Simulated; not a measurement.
## CaO (Lime, Fm-3m): vibrational entropy S against temperature, fitted and tested on a withheld row

System: CaO (Lime, Fm-3m), 1 Ca and 1 O in the cell. Cell as run: a = 3.371, b = 3.371, c = 3.371 Å, angles 60.0, 60.0, 60.0°, 2 atoms. From the study “CaO (Lime, Fm-3m): phonons and vibrational spectra”.

Method: DFT PBEsol, scalar-relativistic, plane waves, PAW. Settings shared by all rows: cutoff 420 eV, 8×8×8 k-mesh, 4×4×4 q-mesh, fixed occupations. Without the field, the optical modes at Γ form one degenerate level at 273 cm⁻¹. With the macroscopic field of the longitudinal modes the top of the zone-centre spectrum lies at 551 cm⁻¹, against 273 cm⁻¹ without it. These are harmonic frequencies at zero temperature: anharmonic shifts, linewidths and thermal expansion are left out.

Harmonic thermodynamic functions per atom, from the density of states. Interpolated from a 4×4×4 q mesh.

Results; the value marked ? is withheld:

```csv
temperature (K),vibrational entropy S (J/mol-atom/K)
0,0.00
50,0.45
100,3.44
200,12.47
300,20.36
400,?
500,31.82
600,36.14
700,39.84
800,43.08
900,45.96
1000,48.54
```

**Question.** Fit the rows given and predict the vibrational entropy S at temperature = 400 K.

**Law.** At high temperature the harmonic entropy is S = 3R [ln(T/θ₀) + 1] + b/T², with kθ₀ the geometric mean of ħω, so S − 3R ln T is a straight line in 1/T² (3R = 24.943 J/(mol K), T in K). Only rows from 300 K up are used. In symbols, S − 3R ln T = c0 + c1 (10⁴/T²), with vibrational entropy S in J/mol-atom/K.

**Fit.** Least squares on 7 rows: the means are 0.0338953 for 10⁴/T² and -123.318 for S − 3R ln T; the sums about the means are Sxx = 0.00758787 and Sxy = 0.138702. So c1 = Sxy/Sxx = 18.2794 and c0 = -123.318 − c1 × 0.0338953 = -123.938.

```csv
temperature (K),10⁴/T²,S − 3R ln T,computed,fit,computed − fit
300,0.11111,-121.9117,20.36,20.365,-0.005
500,0.04,-123.1935,31.82,31.807,0.013
600,0.027778,-123.4212,36.14,36.131,0.009
700,0.020408,-123.5662,39.84,39.841,-0.001
800,0.015625,-123.6569,43.08,43.085,-0.005
900,0.012346,-123.7149,45.96,45.963,-0.003
1000,0.01,-123.7629,48.54,48.548,-0.008
```

The intercept is 3R (1 − ln θ₀), so θ₀ = exp(1 − c0/3R) = 391 K, or 272 cm⁻¹.

**Prediction.** At temperature = 400 K, 10⁴/T² = 0.0625, the fit gives S − 3R ln T = -122.7955, so the law predicts 26.652 J/mol-atom/K. The computed value is 26.68 J/mol-atom/K, 0.028 above the prediction (0.1 % of it). The row lies between fitted rows, so this is an interpolation.

Cost of the run (DFPT phonons and Raman tensors, PBEsol, CaO, 2 atoms, k-mesh 8×8×8, cutoff 420 eV, q-mesh 4×4×4): 100 s of wall time on 4 threads of Intel Xeon Platinum 8375C at 2.90GHz (Ice Lake), shared host.

[Logs are printed without paths, hosts, clocks, repeated set-up lines and the standing remarks that a program may print on its own settings, such as how far it seeks lower states.]

[Hosts, paths, dates, database ids (printed as entryN), source tags and the programs' standing remarks are cut or masked in the printed files.]
